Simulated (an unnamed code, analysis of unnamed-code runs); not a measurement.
**Charge state 0 of V_O (site 1) in TaAlO4 (C2/m)**

Wanted: the geometry of V_O (site 1) at charge 0 in TaAlO4 (C2/m), and the states that it brings. We take a cell of 144 host atoms with 1 O taken out.

Method: plane-wave PAW DFT, LDA; relaxation and single points of a defect supercell, in the unnamed code.

### 1. Set-up

The cell holds 143 atoms: 24 Ta, 24 Al and 95 O. Its edges and angles: a = 11.250 Å, b = 12.622 Å, c = 12.806 Å, α = 106.9°, β = 90.0°, γ = 107.3°. It derives from TaAlO4 (space group C2/m). Nearest the centre at fractional (0.314, 0.442, 0.567): Al15 at 1.83 Å, Ta85 at 1.88 Å, Ta1 at 2.24 Å, O79 at 2.52 Å, O12 at 2.56 Å, O21 at 2.66 Å, O5 at 2.80 Å, O52 at 2.80 Å.

Known beforehand: the electronic dielectric constant, principal values (3.66, 3.99, 4.06), and the static one, principal values (8.91, 10.89, 13.23), computed on the host (DFPT, PBEsol, on the LDA cell), and a cell off the functional's own equilibrium shifts the ionic part.

The cell's shortest repeat is 11.2 Å.

### 2. Relaxation, LDA

Each atom starts 0.08 Å or so off its site in a random direction. Forces are taken at the zone centre alone.

Contents of q0.relax_smeared/input.yaml:

```yaml
crystal:
  lattice:
    - [0.0, -3.74990733, 0.0]
    - [-6.02588643, 1.87495366, -0.0010165]
    - [1.95138911, 0.0, -6.0985647]
  atoms:
    - { symbol: Ta, position: [0.89406286, 0.78812572, 0.76801981] }
    - { symbol: Ta, position: [0.10593714, 0.21187428, 0.23198019] }
    - { symbol: Al, position: [0.79917549, 0.59835097, 0.17903095] }
    - { symbol: Al, position: [0.20082451, 0.40164903, 0.82096905] }
    - { symbol: O, position: [0.35794904, 0.71589809, 0.7980371] }
    - { symbol: O, position: [0.64205096, 0.28410191, 0.2019629] }
    - { symbol: O, position: [0.94218003, 0.88436006, 0.13397968] }
    - { symbol: O, position: [0.05781997, 0.11563994, 0.86602032] }
    - { symbol: O, position: [0.14135849, 0.28271698, 0.52630872] }
    - { symbol: O, position: [0.85864151, 0.71728302, 0.47369128] }
    - { symbol: O, position: [0.26262704, 0.52525409, 0.14216462] }
    - { symbol: O, position: [0.73737296, 0.47474591, 0.85783538] }
  supercell: [3, 2, 2]
  defects: [{ vacancy: 18 }]
basis:
  ecutwfc: 420
  xc_grid: 2
hamiltonian:
  xc: lda
kpoints:
  mp_grid: { grid: [1, 1, 1] }
scf:
  occupations: { method: fermi_dirac, width: 0.01 }
  max_iter: 60
output:
  forces: true
  charged_corrections:
    epsilon: [[3.73, 0.0, 0.13], [0.0, 4.06, 0.0], [0.13, 0.0, 3.92]]
    static_epsilon: [[9.93, 0.0, 0.99], [0.0, 13.23, 0.0], [0.99, 0.0, 9.87]]
relax:
  f_tol: 0.01
  max_steps: 80
  random_displacement: { amplitude: 0.08, seed: 8 }
checkpoint:
  write: "../q0.relax_smeared.run"
  compress: false
  write_wavefunctions: true
  write_every: 100000
```

The run is started by

```console
dft run input.yaml --threads 4 --pin off --max-ram 15073MiB --backend cpu --events-out ev --progress --plain --runs-dir out
```

Numbers of over 12 decimals in the logs are rounded to 6 here.

The log of the run:

```text
[... repeated set-up lines and file paths are left out, and long positions are rounded to six places ...]
Engine: dft, aarch64-unknown-linux-gnu
Pseudopotentials: kind: paw
Pseudopotential: Ta, paw, valence charge 13, recommended cutoff 420 eV (normal), Ta.paw
Pseudopotential: Al, paw, valence charge 3, recommended cutoff 420 eV (normal), Al.paw
Pseudopotential: O, paw, valence charge 6, recommended cutoff 420 eV (normal), O.paw
Functional definition: SPW92
  exchange = slater_x
  correlation = pw_c
Crystal: 143 atoms, lattice volume = 1653.765 Å³
Basis set: ecut = 420 eV, 32329 PW (Γ), exchange–correlation on 160×180×180 points (8 copies of the dense FFT grid, shifted against one another)
Bands: 620, of which v1, the nominal top of the filled ones, is band 477 counted from 1 (476 counted from 0)
Symmetry: 1 space group operations
k-points: 1
Non-local potential: Ta, projectors of the file, l = 0: 3, l = 1: 2, l = 2: 2, l = 3: 1
Non-local potential: Al, projectors of the file, l = 0: 2, l = 1: 2, l = 2: 1
Non-local potential: O, projectors of the file, l = 0: 2, l = 1: 2, l = 2: 1
PAW form: soft (Blöchl's): semilocal exchange-correlation on the pseudo side does not see the compensation charge
PAW frozen core: Ta, regenerated for the run's functional, and the local potential with it (the file was generated under x = pbe(κ = 0.804, μ = 0.219515), c = pbe(β = 0.066725))
PAW frozen core: Al, regenerated for the run's functional, and the local potential with it (the file was generated under x = pbe(κ = 0.804, μ = 0.219515), c = pbe(β = 0.066725))
PAW frozen core: O, regenerated for the run's functional, and the local potential with it (the file was generated under x = pbe(κ = 0.804, μ = 0.219515), c = pbe(β = 0.066725))
PAW one-centre angular grid: Ta, 590 points (default); XC on 64 Gauss nodes
PAW one-centre angular grid: Al, 110 points (default); XC on 64 Gauss nodes
PAW one-centre angular grid: O, 110 points (default); XC on 64 Gauss nodes
Initial density: superposition of atomic densities (neutral atoms: chi_scale 0, normalization atom), corrected by the library's trained network
Initial wavefunctions: pseudopotential atomic-orbital guess
Functional: x = slater, c = lda
SCF iter   1: F=—  HF=-297621.428723 eV  |F-HF|=—  |Δ(HF+E_count)|=         —  Δρ=1.86e-2  dr2=5.89e0  ethr=1.77e-3  ⟨swp⟩=6.0  Hψ=2320  notcnv=0  defer=127
preconditioner: auto → Resta (q_TF=auto, 2.489 Å⁻¹)  ε∞=4.8  [insulator: Δε(μ)=1.290 eV  Ē_g=12.925 eV  σ=0.010 eV  W_gap=1.00  n_scr=426 (ndim 8)  ℏωp=25.2 eV  f_vac=0.093  D(μ)=0.00/eV (n_scr^D=0)  ε∞_Penn≈4.8]
SCF iter   2: F=—  HF=-297620.115363 eV  |F-HF|=—  |Δ(HF+E_count)|=    1.31e0  Δρ=6.14e-3  dr2=4.82e-1  ethr=6.18e-4  ⟨swp⟩=2.0  Hψ=991  notcnv=0  defer=136
SCF iter   3: F=—  HF=-297620.016917 eV  |F-HF|=—  |Δ(HF+E_count)|=   9.84e-2  Δρ=2.53e-3  dr2=1.16e-1  ethr=5.05e-5  ⟨swp⟩=3.0  Hψ=785  notcnv=0  defer=136
SCF iter   4: F=—  HF=-297619.988055 eV  |F-HF|=—  |Δ(HF+E_count)|=   2.89e-2  Δρ=1.56e-3  dr2=4.28e-2  ethr=1.21e-5  ⟨swp⟩=3.0  Hψ=876  notcnv=0  defer=136
SCF iter   5: F=—  HF=-297619.977924 eV  |F-HF|=—  |Δ(HF+E_count)|=   1.01e-2  Δρ=2.86e-4  dr2=2.24e-3  ethr=4.49e-6  ⟨swp⟩=2.0  Hψ=1008  notcnv=0  defer=136
SCF iter   6: F=—  HF=-297619.979082 eV  |F-HF|=—  |Δ(HF+E_count)|=   1.16e-3  Δρ=2.32e-4  dr2=9.36e-4  ethr=2.35e-7  ⟨swp⟩=3.0  Hψ=867  notcnv=0  defer=136
SCF iter   7: F=—  HF=-297619.978920 eV  |F-HF|=—  |Δ(HF+E_count)|=   1.61e-4  Δρ=5.89e-5  dr2=8.31e-5  ethr=9.81e-8  ⟨swp⟩=2.0  Hψ=800  notcnv=0  defer=136
SCF iter   8: F=—  HF=-297619.978921 eV  |F-HF|=—  |Δ(HF+E_count)|=   1.03e-6  Δρ=3.31e-5  dr2=2.07e-5  ethr=8.71e-9  ⟨swp⟩=2.0  Hψ=866  notcnv=0  defer=136
SCF iter   9: F=—  HF=-297619.978921 eV  |F-HF|=—  |Δ(HF+E_count)|=   5.36e-7  Δρ=1.45e-5  dr2=3.63e-6  ethr=2.17e-9  ⟨swp⟩=2.0  Hψ=802  notcnv=0  defer=136
SCF iter  10: F=-297619.978921 eV  HF=-297619.978921 eV  |F-HF|=4.93e-8  |Δ(HF+E_count)|=   2.92e-7  Δρ=4.45e-6  dr2=4.60e-7  ethr=2.62e-10  ⟨swp⟩=4.0  Hψ=1512  notcnv=0
SCF 1 converged in 10 iterations: F = -297619.978921 eV  dr2 = 4.60e-7
  greatest PAW one-centre occupation: 1.000 electrons in one spin orbital (limit 2), on the Ta atom at site 23 (counted from 0), in its partial waves of l = 0
relax step   1: F+E_penalty+E_count = -297619.97892126 eV  Δ(F+E_penalty+E_count) = +0.000e0 eV  max|allowed force component| = 7.499e0 eV/Å  Δτ_max = 0.0000 Å  (10 SCF iters, dr2 threshold 2.50e-6 eV, accepted)
[... the SCF cycles and remarks between the steps are left out from here to the last step ...]
relax step   2: F+E_penalty+E_count = -297628.44508071 eV  Δ(F+E_penalty+E_count) = -8.466e0 eV  max|allowed force component| = 1.721e0 eV/Å  Δτ_max = 0.1102 Å  (7 SCF iters, dr2 threshold 1.00e-4 eV, accepted)
relax step   3: F+E_penalty+E_count = -297630.67605372 eV  Δ(F+E_penalty+E_count) = -2.231e0 eV  max|allowed force component| = 3.056e-1 eV/Å  Δτ_max = 0.1268 Å  (7 SCF iters, dr2 threshold 1.00e-4 eV, accepted)
relax step   4: F+E_penalty+E_count = -297630.72312229 eV  Δ(F+E_penalty+E_count) = -4.707e-2 eV  max|allowed force component| = 1.615e-1 eV/Å  Δτ_max = 0.0564 Å  (7 SCF iters, dr2 threshold 5.84e-6 eV, accepted)
relax step   5: F+E_penalty+E_count = -297630.72778105 eV  Δ(F+E_penalty+E_count) = -4.659e-3 eV  max|allowed force component| = 6.131e-2 eV/Å  Δτ_max = 0.0252 Å  (6 SCF iters, dr2 threshold 1.63e-6 eV, accepted)
relax step   6: F+E_penalty+E_count = -297630.72831183 eV  Δ(F+E_penalty+E_count) = -5.308e-4 eV  max|allowed force component| = 2.772e-2 eV/Å  Δτ_max = 0.0068 Å  (6 SCF iters, dr2 threshold 5.42e-7 eV, accepted)
relax step   7: F+E_penalty+E_count = -297630.72838302 eV  Δ(F+E_penalty+E_count) = -7.119e-5 eV  max|allowed force component| = 5.415e-3 eV/Å  Δτ_max = 0.0024 Å  (5 SCF iters, dr2 threshold 1.11e-7 eV, accepted)
iter 1 solved again at ethr=9.57e-12 eV; its pass at ethr=3.10e-3 eV (dr2=9.13e-8 eV) is discarded
SCF iter   1: F=—  HF=-297630.728383 eV  |F-HF|=—  |Δ(HF+E_count)|=         —  Δρ=2.31e-6  dr2=9.16e-8  ethr=9.57e-12  ⟨swp⟩=1.0  Hψ=1719  notcnv=0  defer=139
SCF iter   2: F=-297630.728383 eV  HF=-297630.728383 eV  |F-HF|=1.11e-8  |Δ(HF+E_count)|=   1.16e-8  Δρ=1.03e-6  dr2=2.83e-8  ethr=9.57e-12  ⟨swp⟩=3.0  Hψ=1483  notcnv=0
SCF 8 converged in 2 iterations: F = -297630.728383 eV  dr2 = 2.83e-8
relax step   8: F+E_penalty+E_count = -297630.72838305 eV  Δ(F+E_penalty+E_count) = -2.829e-8 eV  max|allowed force component| = 5.358e-3 eV/Å  Δτ_max = 0.0000 Å  (2 SCF iters, accepted)
NSCF: frozen V_eff on 1 k-points
the band table was solved once a step of the walk had ended and its energy, with any forces and stress, was formed, with the checks that follow a solve (2374 applications of the Hamiltonian). They found nothing against the state; [...]
SCF converged after 2 iterations
Free energy (F): -297630.728383 eV
Harris-Foulkes:  -297630.728383 eV  (|F-HF|=1.11e-8)
Internal energy: -297630.728383 eV  (E = F + TS)
E sigma→0 (E₀):  -297630.728383 eV
Fermi energy:    9.860688 eV
--- Per-component energies (eV) ---
  E_band       = -6360.415343
  E_kinetic    = 26086.743669
  E_local      = -65436.832028  (includes V_loc(G=0)·N_el)
  E_nonlocal   = 5489.377994
  E_hartree    = 24240.939996
  E_xc         = -13059.610712
  E_vxc        = -14489.107125  (∫ρ·V_xc dr)
  E_paw        = -220248.573499  (= ΣΔE_a)
  E_vpaw       = -6492.719953  (= ΣTr[D̂ρ^β])
  E_aug_tail   = 0.244455  (compensation charges beyond the density's cutoff)
  E_ewald      = -54719.776665
  E_core_change = 16.758405  (= ΣΔE_core)
  E_smearing   = -0.000000  (= −TS)
  E_closure    = 0.000000  (closes the sum)
  Σ components = -297630.728383   (vs F -297630.728383, Δ=0.00e0)
--- Forces (eV/Å), atoms counted from 1 ---
  atom   1  Ta     0.00063166     0.00006537     0.00248168
  atom   2  Ta    -0.00004110     0.00017002    -0.00019390
  [... 2 atoms left out ...]
  atom   5  O     -0.00113287    -0.00156669    -0.00130779
  [... 6 atoms left out ...]
  atom  12  O     -0.00064083     0.00013264    -0.00048989
  [... 2 atoms left out ...]
  atom  15  Al     0.00122753     0.00027433     0.00383093
  [... 5 atoms left out ...]
  atom  21  O     -0.00156828     0.00016619     0.00018738
  atom  22  O     -0.00023260    -0.00004221    -0.00012251
  [... 29 atoms left out ...]
  atom  52  O     -0.00080274     0.00145067    -0.00060581
  [... 17 atoms left out ...]
  atom  70  O     -0.00040607     0.00002266    -0.00036279
  [... 8 atoms left out ...]
  atom  79  O      0.00158733     0.00043980    -0.00337580
  [... 5 atoms left out ...]
  atom  85  Ta    -0.00535834     0.00039543     0.00387435
  [... 58 atoms left out ...]
  max |Σ_I F_I| component: 2.80e-5 eV/Å
--- Band table (eV) ---
  k-point 0: bands = ["-60.1657", "-60.1622", "-60.1584", "-60.1554", [... 612 left out ...] "16.9702", "16.9787", "16.9957", "17.0408"]
--- Relaxed structure (8 steps of the walk, 8 accepted, 0 SCFs on fresh bases) ---
  F+E_penalty+E_count = -297630.72838305 eV   max|allowed force component| = 5.358e-3 eV/Å
  atoms:
    - { symbol: Ta, position: [0.298366, 0.395028, 0.384699] }
    - { symbol: Ta, position: [0.035801, 0.106961, 0.115998] }
    [... 2 atoms left out ...]
    - { symbol: O, position: [0.120093, 0.360437, 0.399892] }
    [... 6 atoms left out ...]
    - { symbol: O, position: [0.247357, 0.242045, 0.431658] }
    [... 2 atoms left out ...]
    - { symbol: Al, position: [0.269503, 0.308077, 0.589274] }
    [... 5 atoms left out ...]
    - { symbol: O, position: [0.287901, 0.363677, 0.736173] }
    - { symbol: O, position: [0.087994, 0.265663, 0.570963] }
    [... 29 atoms left out ...]
    - { symbol: O, position: [0.453496, 0.360233, 0.399682] }
    [... 17 atoms left out ...]
    - { symbol: O, position: [0.422423, 0.265502, 0.570783] }
    [... 8 atoms left out ...]
    - { symbol: O, position: [0.352649, 0.558311, 0.434683] }
    [... 5 atoms left out ...]
    - { symbol: Ta, position: [0.367282, 0.601970, 0.613903] }
    [... 58 atoms left out ...]
```

Wall time 3.4 min (4 threads of Arm Neoverse V1, shared host); peak memory 3 GiB.

The steps of the relaxation:

| step | energy less that of the first step (eV) | largest force component (eV/Å) |
| --- | --- | --- |
| 1 | 0.0000 | 7.4991 |
| 2 | -8.4662 | 1.7205 |
| 3 | -10.6971 | 0.3056 |
| 4 | -10.7442 | 0.1615 |
| 5 | -10.7489 | 0.0613 |
| 6 | -10.7494 | 0.0277 |
| 7 | -10.7495 | 0.0054 |
| 8 | -10.7495 | 0.0054 |

The atoms that moved most (Å, from the sites as typed, ahead of the random displacement, the mean shift of all atoms taken out):

| atom | dx | dy | dz | length |
| --- | --- | --- | --- | --- |
| O92 | 0.134 | 0.001 | 0.024 | 0.136 |
| Al15 | -0.099 | -0.001 | -0.002 | 0.099 |
| O21 | -0.054 | 0.000 | 0.003 | 0.054 |
| Ta85 | 0.049 | 0.001 | 0.020 | 0.053 |
| O12 | -0.036 | 0.000 | -0.039 | 0.053 |
| O88 | 0.030 | 0.000 | 0.043 | 0.052 |
| O89 | 0.040 | 0.018 | -0.006 | 0.045 |
| O41 | 0.038 | -0.018 | -0.008 | 0.043 |

The largest force component ends at 0.0054 eV/Å, within the tolerance of 0.01 eV/Å. The energy fell by 10.75 eV, counted from the randomly displaced start.

Neighbours of the ideal centre at the end:

| atom | distance (Å) |
| --- | --- |
| Al15 | 1.725 |
| Ta85 | 1.834 |
| Ta1 | 2.228 |
| O79 | 2.505 |
| O12 | 2.505 |
| O21 | 2.615 |
| O5 | 2.790 |
| O52 | 2.792 |
| O92 | 2.805 |
| O22 | 2.852 |

(Continued in part 2 of 2.)

[Logs are printed without paths, hosts, clocks, repeated set-up lines and the standing remarks that a program may print on its own settings, such as how far it seeks lower states.]

[Hosts, paths, dates, database ids (printed as entryN), source tags and the programs' standing remarks are cut or masked in the printed files.]

[A defect's name tells the site on which it was built; relaxed atoms can leave that site.]

[For some hosts the program warned that the k-mesh of the response run may be too coarse for force constants and the static dielectric constant; such warnings are not shown here.]
